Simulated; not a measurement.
# EuZn2Si2: parallel and opposed starts

Wanted: the moments of EuZn2Si2 and the energy of each order that was tried.

Main program and level: unnamed code; LDA; plane-wave spin-polarised DFT, collinear, default PAW files, self-consistent single point.

This is a report of a sequence of runs, with most program output left out.

## 1. Set-up

The structure is tetragonal, space group I4/mmm (No. 139). The conventional cell has a = 4.241 Å, b = 4.241 Å, c = 10.146 Å, α = 90.00°, β = 90.00°, γ = 90.00°. Nearest to Eu lie 10 Si at 3.22 to 3.89 Å and 8 Zn at 3.31 Å. Nearest to Zn lie 4 Si at 2.52 Å and 4 Zn at 3.00 Å and 4 Eu at 3.31 Å. Nearest to Si lie 1 Si at 2.36 Å and 4 Zn at 2.52 Å and 5 Eu at 3.22 to 3.89 Å. Farther neighbours are not listed.

Coordinates:

```cif
data_structure
_symmetry_space_group_name_H-M 'P 1'
_symmetry_Int_Tables_number 1
_cell_length_a 5.8930
_cell_length_b 5.8930
_cell_length_c 5.8930
_cell_angle_alpha 137.821
_cell_angle_beta 137.821
_cell_angle_gamma 61.177
_cell_volume 91.24
loop_
_atom_site_label
_atom_site_type_symbol
_atom_site_fract_x
_atom_site_fract_y
_atom_site_fract_z
_atom_site_occupancy
Eu1 Eu 0.00000 0.00000 0.00000 1
Zn2 Zn 0.25000 0.75000 0.50000 1
Zn3 Zn 0.75000 0.25000 0.50000 1
Si4 Si 0.61650 0.61650 0.00000 1
Si5 Si 0.38350 0.38350 0.00000 1
```

## 2. Start 1: ferro +

The density is converged from the given moments; the state reached depends on that start.

All moments start parallel, the simplest order.

The input, input.yaml:

```yaml
crystal:
  lattice:
    - [-2.1204497006, 2.1204497006, 5.072958973]
    - [2.1204497006, -2.1204497006, 5.072958973]
    - [2.1204497006, 2.1204497006, -5.072958973]
  atoms:
    - { symbol: Eu, position: [0.0, 0.0, 0.0], spin: 7.0 }
    - { symbol: Zn, position: [0.25, 0.75, 0.5] }
    - { symbol: Zn, position: [0.75, 0.25, 0.5] }
    - { symbol: Si, position: [0.61649902, 0.61649902, 0.0] }
    - { symbol: Si, position: [0.38350098, 0.38350098, 0.0] }
magnetization:
  spin_polarized: true
kpoints:
  mp_grid: { grid: [12, 12, 12] }
hamiltonian:
  xc: lda
scf:
  occupations: { method: fermi_dirac, width: 0.1 }
  lower_state_search: "off"
checkpoint:
  write: ground.run
  compress: false
  write_wavefunctions: false
  write_every: 100000
```

Launch:

```bash
$ dft run input.yaml --threads 4 --pin off --max-ram 8192MiB --backend cpu --events-out ev --progress --plain --runs-dir out
```

Run time: 33 s. Hardware: 4 threads of Arm Neoverse V2, shared host; peak memory 0.92 GiB; 2 min of CPU time.

Site moment by atom:

```
atom  site moment (μB)
 Eu1              6.72
 Zn2              0.00
 Zn3              0.00
 Si4             -0.01
 Si5             -0.01
```

The run ends ferromagnetic, with moments up to 6.72 μB.

## 3. Start 2: antiferro q=(0,0,1/2) +−

Wavevectors q are in fractions of the reciprocal vectors of the first cell as typed.

Now an order with opposed moments, at the same cutoff and smearing.

This order needs a doubled cell of 10 atoms.

input.yaml, the sections that differ from step 2:

```yaml
crystal:
  lattice:
    - [-2.1204497006, 2.1204497006, 5.072958973]
    - [2.1204497006, -2.1204497006, 5.072958973]
    - [4.2408994012, 4.2408994012, -10.145917946]
  atoms:
    - { symbol: Eu, position: [0.0, 0.0, 0.0], spin: 7.0 }
    - { symbol: Eu, position: [0.0, 0.0, 0.5], spin: -7.0 }
    - { symbol: Zn, position: [0.25, 0.75, 0.25] }
    - { symbol: Zn, position: [0.25, 0.75, 0.75] }
    - { symbol: Zn, position: [0.75, 0.25, 0.25] }
    - { symbol: Zn, position: [0.75, 0.25, 0.75] }
    - { symbol: Si, position: [0.61649902, 0.61649902, 0.0] }
    - { symbol: Si, position: [0.61649902, 0.61649902, 0.5] }
    - { symbol: Si, position: [0.38350098, 0.38350098, 0.0] }
    - { symbol: Si, position: [0.38350098, 0.38350098, 0.5] }
kpoints:
  mp_grid: { grid: [12, 12, 6] }
# magnetization, hamiltonian, scf, checkpoint: as in step 2
```

Run time: 60 s. Hardware: 4 threads; peak memory 2.2 GiB.

Site moment by atom:

```
atom  site moment (μB)
 Eu1              6.71
 Eu2             -6.71
 Zn3              0.00
 Zn4              0.00
 Zn5              0.00
 Zn6              0.00
 Si7              0.00
 Si8              0.00
 Si9              0.00
Si10              0.00
```

The run ends antiferromagnetic, with moments up to 6.71 μB, 2.24 meV an atom above the first run in free energy.

## 4. Start 3: antiferro q=(1/2,1/2,1/2) +−

This order needs a doubled cell of 10 atoms.

This run holds the same structure in another cell (a 5.893 → 11.786 Å, b 5.893 → 10.146 Å, c 11.786 → 4.241 Å, α 137.8 → 90.0°, β 137.8 → 68.9°, γ 61.2 → 30.6°).

input.yaml, the sections that differ from step 3:

```yaml
crystal:
  lattice:
    - [-4.2408994012, 4.2408994012, 10.145917946]
    - [0.0, 0.0, 10.145917946]
    - [0.0, 4.2408994012, 0.0]
  atoms:
    - { symbol: Eu, position: [0.0, 0.0, 0.0], spin: 7.0 }
    - { symbol: Eu, position: [0.5, 0.0, 0.0], spin: -7.0 }
    - { symbol: Zn, position: [0.5, 0.75, 0.5] }
    - { symbol: Zn, position: [0.0, 0.75, 0.5] }
    - { symbol: Zn, position: [0.0, 0.25, 0.5] }
    - { symbol: Zn, position: [0.5, 0.25, 0.5] }
    - { symbol: Si, position: [0.0, 0.61649902, 0.0] }
    - { symbol: Si, position: [0.5, 0.61649902, 0.0] }
    - { symbol: Si, position: [0.0, 0.38350098, 0.0] }
    - { symbol: Si, position: [0.5, 0.38350098, 0.0] }
kpoints:
  mp_grid: { grid: [6, 12, 12] }
# magnetization, hamiltonian, scf, checkpoint: as in step 3
```

Run time: 50 s. Hardware: 4 threads; peak memory 1.6 GiB; 3.3 min of CPU time.

Site moment by atom:

```
atom  site moment (μB)
 Eu1              6.71
 Eu2             -6.71
 Zn3              0.00
 Zn4              0.00
 Zn5              0.00
 Zn6              0.00
 Si7              0.01
 Si8             -0.01
 Si9              0.01
Si10             -0.01
```

The run ends antiferromagnetic, with moments up to 6.71 μB, 2.41 meV an atom above the first run in free energy.

## 5. Run 4 (antiferro q=(0,1/2,0) +−)

This order needs a doubled cell of 10 atoms.

This run holds the same structure in another cell (a 11.786 → 5.893 Å, b 10.146 → 11.786 Å, c 4.241 → 5.893 Å, α 90.0 → 137.8°, β 68.9 → 137.8°, γ 30.6 → 61.2°).

input.yaml, the sections that differ from step 4:

```yaml
crystal:
  lattice:
    - [-2.1204497006, 2.1204497006, 5.072958973]
    - [4.2408994012, -4.2408994012, 10.145917946]
    - [2.1204497006, 2.1204497006, -5.072958973]
  atoms:
    - { symbol: Eu, position: [0.0, 0.0, 0.0], spin: 7.0 }
    - { symbol: Eu, position: [0.0, 0.5, 0.0], spin: -7.0 }
    - { symbol: Zn, position: [0.25, 0.375, 0.5] }
    - { symbol: Zn, position: [0.25, 0.875, 0.5] }
    - { symbol: Zn, position: [0.75, 0.125, 0.5] }
    - { symbol: Zn, position: [0.75, 0.625, 0.5] }
    - { symbol: Si, position: [0.61649902, 0.30824951, 0.0] }
    - { symbol: Si, position: [0.61649902, 0.80824951, 0.0] }
    - { symbol: Si, position: [0.38350098, 0.19175049, 0.0] }
    - { symbol: Si, position: [0.38350098, 0.69175049, 0.0] }
kpoints:
  mp_grid: { grid: [12, 6, 12] }
# magnetization, hamiltonian, scf, checkpoint: as in step 4
```

Elapsed: 97 s, on 4 threads; peak memory 3.1 GiB.

The run ends antiferromagnetic, with moments up to 6.71 μB, 1.77 meV an atom above the first run in free energy.

## 6. The states side by side

Lowest of the starts tried; no proof of the ground state. Ranking, by row:

```
                 typed order        final state  order kept  energy over the lowest (meV an atom)  energy (meV a magnetic atom)  largest moment (μB)  net moment (μB a cell)  atoms
                     ferro +      ferromagnetic         yes                                     0                             0                6.722                   6.886      5
    antiferro q=(0,1/2,0) +-  antiferromagnetic         yes                                 1.768                         8.841                6.712                       0     10
    antiferro q=(0,0,1/2) +-  antiferromagnetic         yes                                 2.237                         11.19                6.708                       0     10
antiferro q=(1/2,1/2,1/2) +-  antiferromagnetic         yes                                 2.413                         12.07                 6.71                       0     10
```

## 7. Do the couplings give these energies?

Couplings from a run on the lowest state (constrained moments), the nearest shells, then any above a tenth of the largest J:

```
 pair  distance (Å)  mean J (meV)  range within the shell (meV)
Eu–Eu          4.24         0.697                             0
Eu–Eu          5.89         0.495                             0
Eu–Eu          6.00       -0.0610                             0
Eu–Eu          8.41         0.159                             0
Eu–Eu          8.48        0.0289                             0
Eu–Eu          9.48       -0.0552                             0
Eu–Eu         10.15         0.105                             0
Eu–Eu         10.33       -0.0427                             0
```

With E = −Σ J e·e over ordered pairs, summed pair by pair out to 11.94 Å, the orders cost (meV a magnetic atom):

```
                 typed order  self-consistent  from the couplings
                     ferro +              0.0                 0.0
    antiferro q=(0,1/2,0) +-              8.8                 9.0
    antiferro q=(0,0,1/2) +-             11.2                11.9
antiferro q=(1/2,1/2,1/2) +-             12.1                12.4
```

## 8. What came out

```json
{
  "lowest state found": "ferromagnetic (typed ferro +)",
  "largest site moment in that state": "6.72 μB",
  "net moment a cell in that state": "6.89 μB",
  "next state": "antiferromagnetic, 8.84 meV a magnetic atom higher"
}
```

**Reading.** Of the runs that finished, the ferromagnetic state from the start «ferro +» lies lowest, with moments up to 6.72 μB, 8.8 meV a magnetic atom below the next, an antiferromagnetic state. The moments on Eu change by no more than 1 % between the orders, so they keep their size. The couplings rank the orders as the self-consistent runs do; the largest miss is 0.696 meV, on an order at 11.2 meV. These are free energies at a smearing of 0.1 eV; extrapolated to zero width the step to the next state is 11.8 meV a magnetic atom.

Caveats: Only free energies at a smearing of 0.1 eV are compared; with states at the Fermi level the differences shift at zero width. Only 4 distinct end states were reached, which is no proof of the ground state: further patterns and wavevectors are not in the ranking. The cell is a computed entry of a database, at its computed volume; whether it is the phase that this substance takes at low temperature was not checked, so the results belong to this structure alone. The program's own search for lower states was off in the run that this rests on. Without a U the 4f levels lie too near the Fermi level, which distorts moments, couplings and any orbital moment. The 4f shell is half filled, so it carries no orbital moment to first order.

[Logs and program files are shortened in this print: banners, set-up blocks, solver, clock and traceback lines can be left out without a mark of their own.]

[Logs are printed without paths, hosts, clocks, repeated set-up lines and the standing remarks that a program may print on its own settings, such as how far it seeks lower states.]

[Hosts, paths, dates, database ids (printed as entryN), source tags and the programs' standing remarks are cut or masked in the printed files.]

[Where a cell is said to come from a database of computed structures, the database is the Materials Project.]
